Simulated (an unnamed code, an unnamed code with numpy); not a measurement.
**Carriers in KTaO3**

Aim: where do the bands of KTaO3 have their extrema, how heavy are electrons and holes, and what Seebeck coefficient follows?

Main program and level: unnamed code; DFT PBEsol, scalar-relativistic, plane waves, PAW; PAW set soft_1.

Most raw output is cut from this account.

## (1) Set-up

Symmetry: Pm-3m, No. 221, cubic system. The conventional cell has a = 3.988 Å, b = 3.988 Å, c = 3.988 Å, α = 90.00°, β = 90.00°, γ = 90.00°. Nearest to K lie 12 O at 2.82 Å. Nearest to Ta lie 6 O at 1.99 Å. Nearest to O lie 2 Ta at 1.99 Å and 4 K at 2.82 Å. Farther neighbours and most contacts between anions are not listed.

## (2) A first look on a coarse mesh

A coarse mesh with broad smearing shows cheaply whether there is a gap and how far the cell is from rest. The later settings follow from it.

Contents of input.yaml:

```yaml
crystal:
  lattice:
    - [3.9883, 0.0, 0.0]
    - [0.0, 3.9883, 0.0]
    - [0.0, 0.0, 3.9883]
  atoms:
    - { symbol: K, position: [0.5, 0.5, 0.5] }
    - { symbol: Ta, position: [0.0, 0.0, 0.0] }
    - { symbol: O, position: [0.5, 0.0, 0.0] }
    - { symbol: O, position: [0.0, 0.5, 0.0] }
    - { symbol: O, position: [0.0, 0.0, 0.5] }
kpoints:
  mp_grid: { grid: [4, 4, 4] }
hamiltonian:
  xc: pbesol
  pseudopotentials: { kind: paw, paw: { folder: soft_1 }, xc_functional: pbe }
scf:
  occupations: { method: gaussian, width: 0.1 }
output:
  forces: true
  stress: true
  eigenvalues: true
basis:
  ecutwfc: 600.0
```

Command:

```sh
> dft run input.yaml --threads 4 --pin off --max-ram 10240MiB --backend cpu --events-out ev --progress --plain --runs-dir out
```

It took 0.6 s on 4 threads of Arm Neoverse V2, shared host; peak memory 0.36 GiB; 1.8 s of CPU time.

A gap read on the k-mesh alone can miss the band edges.

This step gave:

| Quantity | Value |
| --- | --- |
| free energy | -13012.0166 eV |
| pressure | -0.5899 GPa |
| energy per atom | -2602.4033 eV |
| volume per atom | 12.69 Å³/atom |
| VBM k | -0.5, -0.5, -0.5 |
| CBM k | 0, 0, 0 |
| gap on the ground-state mesh | 2.122 eV |
| direct gap on the ground-state mesh | 2.750 eV |

The cell starts near rest (-0.6 GPa), and the mesh shows a gap of 2.12 eV.

## (3) Relaxing the structure

Gaps and masses hang on the geometry, which is therefore relaxed at this level first.

input.yaml, the sections that differ from step 2:

```yaml
kpoints:
  mp_grid: { grid: [6, 6, 6] }
scf:
  occupations: { method: gaussian, width: 0.02 }
relax:
  adjacent_minimum: "off"
  f_tol: 0.005
  max_steps: 80
  cell: { stress_tol: 0.05 }
# crystal, hamiltonian, output, basis: as in step 2
```

Run time: 2.9 s. Hardware: 4 threads; peak memory 0.42 GiB; 9.9 s of CPU time.

The steps of the relaxation:

| step | energy less that of the first step (eV) | largest force component (eV/Å) | pressure (GPa) | volume (Å³) |
| --- | --- | --- | --- | --- |
| 1 | 0.0000 | 0.0000 | -0.63 | 63.44 |
| 2 | -0.0004 | 0.0000 | 0.13 | 63.20 |
| 3 | -0.0004 | 0.0000 | 0.00 | 63.24 |
| 4* | -0.0004 | 0.0000 | 0.00 | 63.24 |

Relaxation steps marked * repeat the geometry before them on a plane-wave basis chosen anew for their cell, so energy and pressure can jump there.

The run keeps the 48 symmetry operations that it works with, so distortions that break them were not tested.

| conventional cell, symmetrised | before | after | change |
| --- | --- | --- | --- |
| a (Å) | 3.988 | 3.984 | -0.1 % |
| b (Å) | 3.988 | 3.984 | -0.1 % |
| c (Å) | 3.988 | 3.984 | -0.1 % |
| volume (Å³/atom) | 12.69 | 12.65 | -0.3 % |

Final coordinates:

```xyz
5
Lattice="3.9842 0.0000 0.0000 0.0000 3.9842 0.0000 0.0000 0.0000 3.9842" Properties=species:S:1:pos:R:3 pbc="T T T"
K     1.9921    1.9921    1.9921
Ta    0.0000    0.0000    0.0000
O     1.9921    0.0000    0.0000
O     0.0000    1.9921    0.0000
O     0.0000    0.0000    1.9921
```

Numbers from this step:

| Item | Value |
| --- | --- |
| free energy | -13012.0415 eV |
| pressure | -5.82e-4 GPa |
| energy per atom | -2602.4083 eV |
| volume per atom | 12.65 Å³/atom |
| gap on the ground-state mesh | 2.145 eV |
| direct gap on the ground-state mesh | 2.771 eV |

The cell shrank by 0.3 % in volume.

## (4) Tighter thresholds

The runs that follow take small differences, which need a base closer to rest than an ordinary relaxation gives.

input.yaml, the sections that differ from step 3:

```yaml
crystal:
  lattice:
    - [3.9841843831, 0.0, 0.0]
    - [0.0, 3.9841843831, 0.0]
    - [0.0, 0.0, 3.9841843831]
  atoms:
    - { symbol: K, position: [0.5, 0.5, 0.5] }
    - { symbol: Ta, position: [0.0, 0.0, 0.0] }
    - { symbol: O, position: [0.5, 0.0, 0.0] }
    - { symbol: O, position: [0.0, 0.5, 0.0] }
    - { symbol: O, position: [0.0, 0.0, 0.5] }
scf:
  occupations: { method: fixed }
output:
  forces: true
  stress: true
  eigenvalues: true
  write_density: true
  write_potential: true
  elf: true
  volumetric_format: npy
relax:
  adjacent_minimum: "off"
  f_tol: 0.001
  max_steps: 60
  cell: { stress_tol: 0.01 }
# kpoints, hamiltonian, basis: as in step 3
```

Run time: 1.8 s. Hardware: 4 threads; peak memory 0.41 GiB; 6.1 s of CPU time.

Little changed from the start: no atom moved by 0.005 Å and no cell edge by 0.1 %.

ELF in the ac plane at fractional y = 0.000, with atoms of Ta and O within 0.2 Å of it. It is the smooth field of the valence electrons, not physical close to the nuclei.

Ten even steps from '_' (0.01) to '@' (0.80), each cell a mean:
```
==##%%--**@@%%**%%@@==++@@**
@@@@**::++@@@@@@@@%%----##@@
++==::..--##%%@@%%++::..--++
====--....::==++==::..::--==
@@@@##==..__....____::++%%@@
##@@@@##--__________==%%@@%%
==##@@%%==________..++@@@@**
**%%@@##--________..==%%@@%%
@@@@@@++..__________::##@@@@
**++==::....--==--....--++**
==--....::++##%%##==....::--
%%%%++..==@@@@@@@@##--::**%%
++%%%%--++@@%%##@@@@====@@##
..++%%==**@@**==##@@==++@@==
```
Columns run along a (4.0 Å), rows up along c (4.0 Å). Atoms in or near the plane, at fractional coordinates: Ta at (0.00, 0.00), O at (0.50, 0.00), O at (0.00, 0.50).

Electrostatic potential energy in the ac plane at fractional y = 0.000, with atoms of Ta and O within 0.2 Å of it. With pseudopotentials it is smooth inside the atoms' cores, unlike the true potential.

Ten even steps from '_' (-52 eV) to '@' (14 eV), each cell a mean:
```
____::**%%++--::--**##++..__
..::==##%%##++++**%%%%**--..
==++##%%@@@@@@@@@@@@@@%%**++
##%%%%@@@@@@@@@@@@@@@@@@%%##
++##@@@@@@@@@@@@@@@@@@@@%%**
--==##@@@@@@@@@@@@@@@@@@**--
..--**@@@@@@@@@@@@@@@@@@++::
::--##@@@@@@@@@@@@@@@@@@++--
==**%%@@@@@@@@@@@@@@@@@@##++
##%%%%@@@@@@@@@@@@@@@@@@%%%%
++**##%%@@@@@@@@@@@@@@%%##**
::--++##%%%%##**##@@%%##==::
____--**%%**----==##%%++::__
____::++##==::..--++##==..__
```
Columns run along a (4.0 Å; values clipped at the 3rd and 97th percentile), rows up along c (4.0 Å). Atoms in or near the plane, at fractional coordinates: Ta at (0.00, 0.00), O at (0.50, 0.00), O at (0.00, 0.50).

Valence density in the ac plane at fractional y = 0.000, with atoms of Ta and O within 0.2 Å of it. It is the smooth field of the valence electrons, not physical close to the nuclei.

Values in e/Å³, 14 rows by 14 columns, each cell a mean:
```
4.4 4.5 2.7 1.0 0.9 2.3 4.9 6.2 4.2 1.7 0.8 1.3 3.5 4.6
4.0 3.2 1.5 0.6 0.6 1.2 2.2 2.7 1.9 0.9 0.5 0.7 2.1 3.5
1.6 1.2 0.6 0.3 0.3 0.4 0.6 0.7 0.6 0.4 0.3 0.3 0.7 1.3
0.9 0.7 0.4 0.2 0.1 0.2 0.2 0.2 0.2 0.1 0.2 0.3 0.5 0.8
2.1 1.5 0.7 0.3 0.1 0.1 0.1 0.1 0.1 0.1 0.1 0.4 0.9 1.7
5.4 3.6 1.3 0.4 0.1 0.1 0.0 0.0 0.0 0.1 0.2 0.6 1.9 4.2
7.9 5.3 1.8 0.5 0.2 0.1 0.0 0.0 0.0 0.1 0.2 0.7 2.7 6.2
6.2 4.2 1.5 0.4 0.1 0.1 0.0 0.0 0.0 0.1 0.2 0.6 2.2 4.9
2.9 2.0 0.8 0.3 0.1 0.1 0.1 0.1 0.1 0.1 0.2 0.4 1.2 2.3
1.1 0.8 0.4 0.2 0.1 0.1 0.1 0.2 0.1 0.1 0.1 0.3 0.6 0.9
1.2 0.9 0.5 0.2 0.2 0.3 0.4 0.5 0.4 0.3 0.2 0.3 0.6 1.0
3.2 2.5 1.1 0.5 0.4 0.8 1.5 1.8 1.3 0.7 0.4 0.6 1.5 2.7
4.5 4.4 2.5 0.9 0.8 2.0 4.2 5.3 3.6 1.5 0.7 1.2 3.2 4.5
3.6 4.5 3.2 1.2 1.1 2.9 6.2 7.9 5.4 2.1 0.9 1.6 4.0 4.4
```
Columns run along a (4.0 Å), rows up along c (4.0 Å). Atoms in or near the plane, at fractional coordinates: Ta at (0.00, 0.00), O at (0.50, 0.00), O at (0.00, 0.50).

## (5) Band mesh and path

A mesh of 12×12×12 points at fixed density shows where the extrema lie and feeds the interpolation.

input.yaml, the sections that differ from step 4:

```yaml
kpoints:
  mp_grid: { grid: [6, 6, 6] }
  band_path:
    path:
      - [[0.0, 0.0, 0.0], [0.0, 0.5, 0.0], [0.5, 0.5, 0.0], [0.0, 0.0, 0.0], [0.5, 0.5, 0.5], [0.0, 0.5, 0.0]]
      - [[0.5, 0.5, 0.5], [0.5, 0.5, 0.0]]
    npoints: 8
scf:
  occupations: { method: gaussian, width: 0.01 }
  n_extra_bands: 11
output:
  eigenvalues: true
  boltztrap: { nscf_kmesh: [12, 12, 12] }
checkpoint:
  read: start.run
  write: ck
  compress: false
  write_wavefunctions: false
  write_every: 100000
# crystal, hamiltonian, basis: as in step 4
# relax: removed
```

Run time: 2.9 s. Hardware: 4 threads; peak memory 0.41 GiB.

The electronic bands at the labelled points (eV, zero at the Fermi level of the run; v1 is the highest filled band, c1 the lowest empty one):

| point | v4 | v3 | v2 | v1 | c1 | c2 | c3 | c4 |
| --- | --- | --- | --- | --- | --- | --- | --- | --- |
| Γ | -2.15 | -1.70 | -1.70 | -1.70 | 1.07 | 1.07 | 1.07 | 5.40 |
| halfway | -2.77 | -2.40 | -1.86 | -1.86 | 1.15 | 2.59 | 2.59 | 5.80 |
| X | -3.25 | -2.63 | -1.93 | -1.93 | 1.24 | 3.97 | 3.97 | 5.82 |
| halfway | -2.72 | -2.49 | -2.49 | -1.62 | 2.69 | 3.99 | 4.48 | 6.53 |
| M | -2.71 | -2.52 | -2.52 | -1.11 | 4.01 | 4.01 | 5.30 | 6.65 |
| halfway | -2.66 | -2.41 | -2.35 | -1.75 | 2.56 | 2.72 | 3.39 | 6.34 |
| Γ | -2.15 | -1.70 | -1.70 | -1.70 | 1.07 | 1.07 | 1.07 | 5.40 |
| halfway | -4.12 | -1.91 | -1.91 | -1.64 | 3.37 | 3.50 | 3.50 | 7.73 |
| R | -5.01 | -1.07 | -1.07 | -1.07 | 5.44 | 5.44 | 5.44 | 7.73 |
| halfway | -4.09 | -1.89 | -1.75 | -1.52 | 3.52 | 4.47 | 4.58 | 8.52 |
| X | -3.25 | -2.63 | -1.93 | -1.93 | 1.24 | 3.97 | 3.97 | 5.82 |
| jump to R | -5.01 | -1.07 | -1.07 | -1.07 | 5.44 | 5.44 | 5.44 | 7.73 |
| halfway | -4.63 | -1.64 | -1.64 | -1.09 | 4.57 | 4.57 | 5.38 | 7.94 |
| M | -2.71 | -2.52 | -2.52 | -1.11 | 4.01 | 4.01 | 5.30 | 6.65 |

The path shows an indirect gap of 2.15 eV (valence top at R, conduction bottom at Γ). The least direct gap is 2.77 eV.

## (6) Curvature at the band edges

The curvature is taken from levels at small steps around each extremum, in 13 directions and at two step lengths.

input.yaml, the sections that differ from step 5:

```yaml
kpoints:
  mp_grid: { grid: [6, 6, 6] }
output:
  eigenvalues: true
  eigenstates:
    kpoints:
      - [0.0, 0.0, 0.0]
      - [0.005072821, 0.0, 0.0]
      - [0.0, 0.005072821, 0.0]
      - [0.0, 0.0, 0.005072821]
      - [0.003587026, 0.003587026, 0.0]
      - [0.003587026, -0.003587026, 0.0]
      - [0.003587026, 0.0, 0.003587026]
      - [0.003587026, 0.0, -0.003587026]
      [... 98 more points cut here ...]
# crystal, hamiltonian, scf, basis, checkpoint: as in step 5
```

Wall time 2.8 s (4 threads); peak memory 0.44 GiB.

Numbers from this step:

```
gap                             : 2.145 eV
least direct gap at the extrema : 2.771 eV
```

Principal masses from central differences at 0.008 and 0.03 1/Å; none where several bands meet, where no mass tensor could be fitted or where the gap at the point is too small for a parabola. Band extrema:

| band | point | k1 | k2 | k3 | valleys in the zone | degeneracy | E - E_VBM (eV) | direct gap there (eV) | m1 (m_e) | m2 (m_e) | m3 (m_e) | DOS mass of one valley (m_e) | conductivity mass (m_e) | non-parabolicity (1/eV) |
| --- | --- | --- | --- | --- | --- | --- | --- | --- | --- | --- | --- | --- | --- | --- |
| conduction | Γ | 0 | 0 | 0 | 1 | 3 | 2.145 | 2.771 | - | - | - | - | - | - |
| valence | R | -0.5 | -0.5 | -0.5 | 1 | 3 | 0 | 6.517 | - | - | - | - | - | - |

Cartesian directions of the cell. Directional masses, by row:

| band | point | branch from the edge | offset from the edge (eV) | m along 100 (m_e) | m along 010 (m_e) | m along 001 (m_e) | m along 110 (m_e) | m along 101 (m_e) | m along 011 (m_e) | m along 111 (m_e) |
| --- | --- | --- | --- | --- | --- | --- | --- | --- | --- | --- |
| conduction | Γ | 1 | 0 | 6.14 | 6.14 | 6.14 | 0.581 | 0.581 | 0.581 | 0.446 |
| conduction | Γ | 2 | 0 | 0.264 | 0.264 | 0.264 | 0.447 | 0.447 | 0.447 | 0.363 |
| conduction | Γ | 3 | 0 | 0.264 | 0.264 | 0.264 | 0.264 | 0.264 | 0.264 | 0.363 |
| valence | R | 1 | 0 | 23.6 | 23.6 | 23.6 | 3.06 | 3.06 | 3.06 | 2.37 |
| valence | R | 2 | 0 | 0.985 | 0.985 | 0.985 | 1.37 | 1.37 | 1.37 | 1.21 |
| valence | R | 3 | 0 | 0.985 | 0.985 | 0.985 | 0.986 | 0.986 | 0.986 | 1.21 |

Band alignment, in eV, zero at the valence-band maximum:

|  | energy (eV) |
| --- | --- |
| conduction Γ | 2.15 |
| conduction Γ | 2.15 |
| conduction Γ | 2.15 |
| valence R | 0.00 |
| valence R | 0.00 |
| valence R | 0.00 |

The refined gap is 2.145 eV, within a few meV of the value on the ground-state mesh. The valence top is threefold here, which spin–orbit coupling would split.

## (7) Boltzmann transport at constant relaxation time

The bands are interpolated by star functions and summed on a fine mesh. With rigid bands and one relaxation time τ, the Seebeck coefficient is free of τ and the conductivities scale with it.

This step: DFT PBEsol, scalar-relativistic, plane waves, PAW; PAW set soft_1 (unnamed code with numpy post-processing).

Numbers from this step:

```
hole density-of-states mass at 300 K     : 7.49 m_e, all valleys
electron density-of-states mass at 300 K : 1.6 m_e, all valleys; rough where light
gap used                                 : 2.145 eV
```

(Continued in part 2 of 2.)

[Launcher and loader lines and one remark on files are left out of these logs.]

[Logs are printed without paths, hosts, clocks, repeated set-up lines and the standing remarks that a program may print on its own settings, such as how far it seeks lower states.]

[Hosts, paths, dates, database ids (printed as entryN), source tags and the programs' standing remarks are cut or masked in the printed files.]
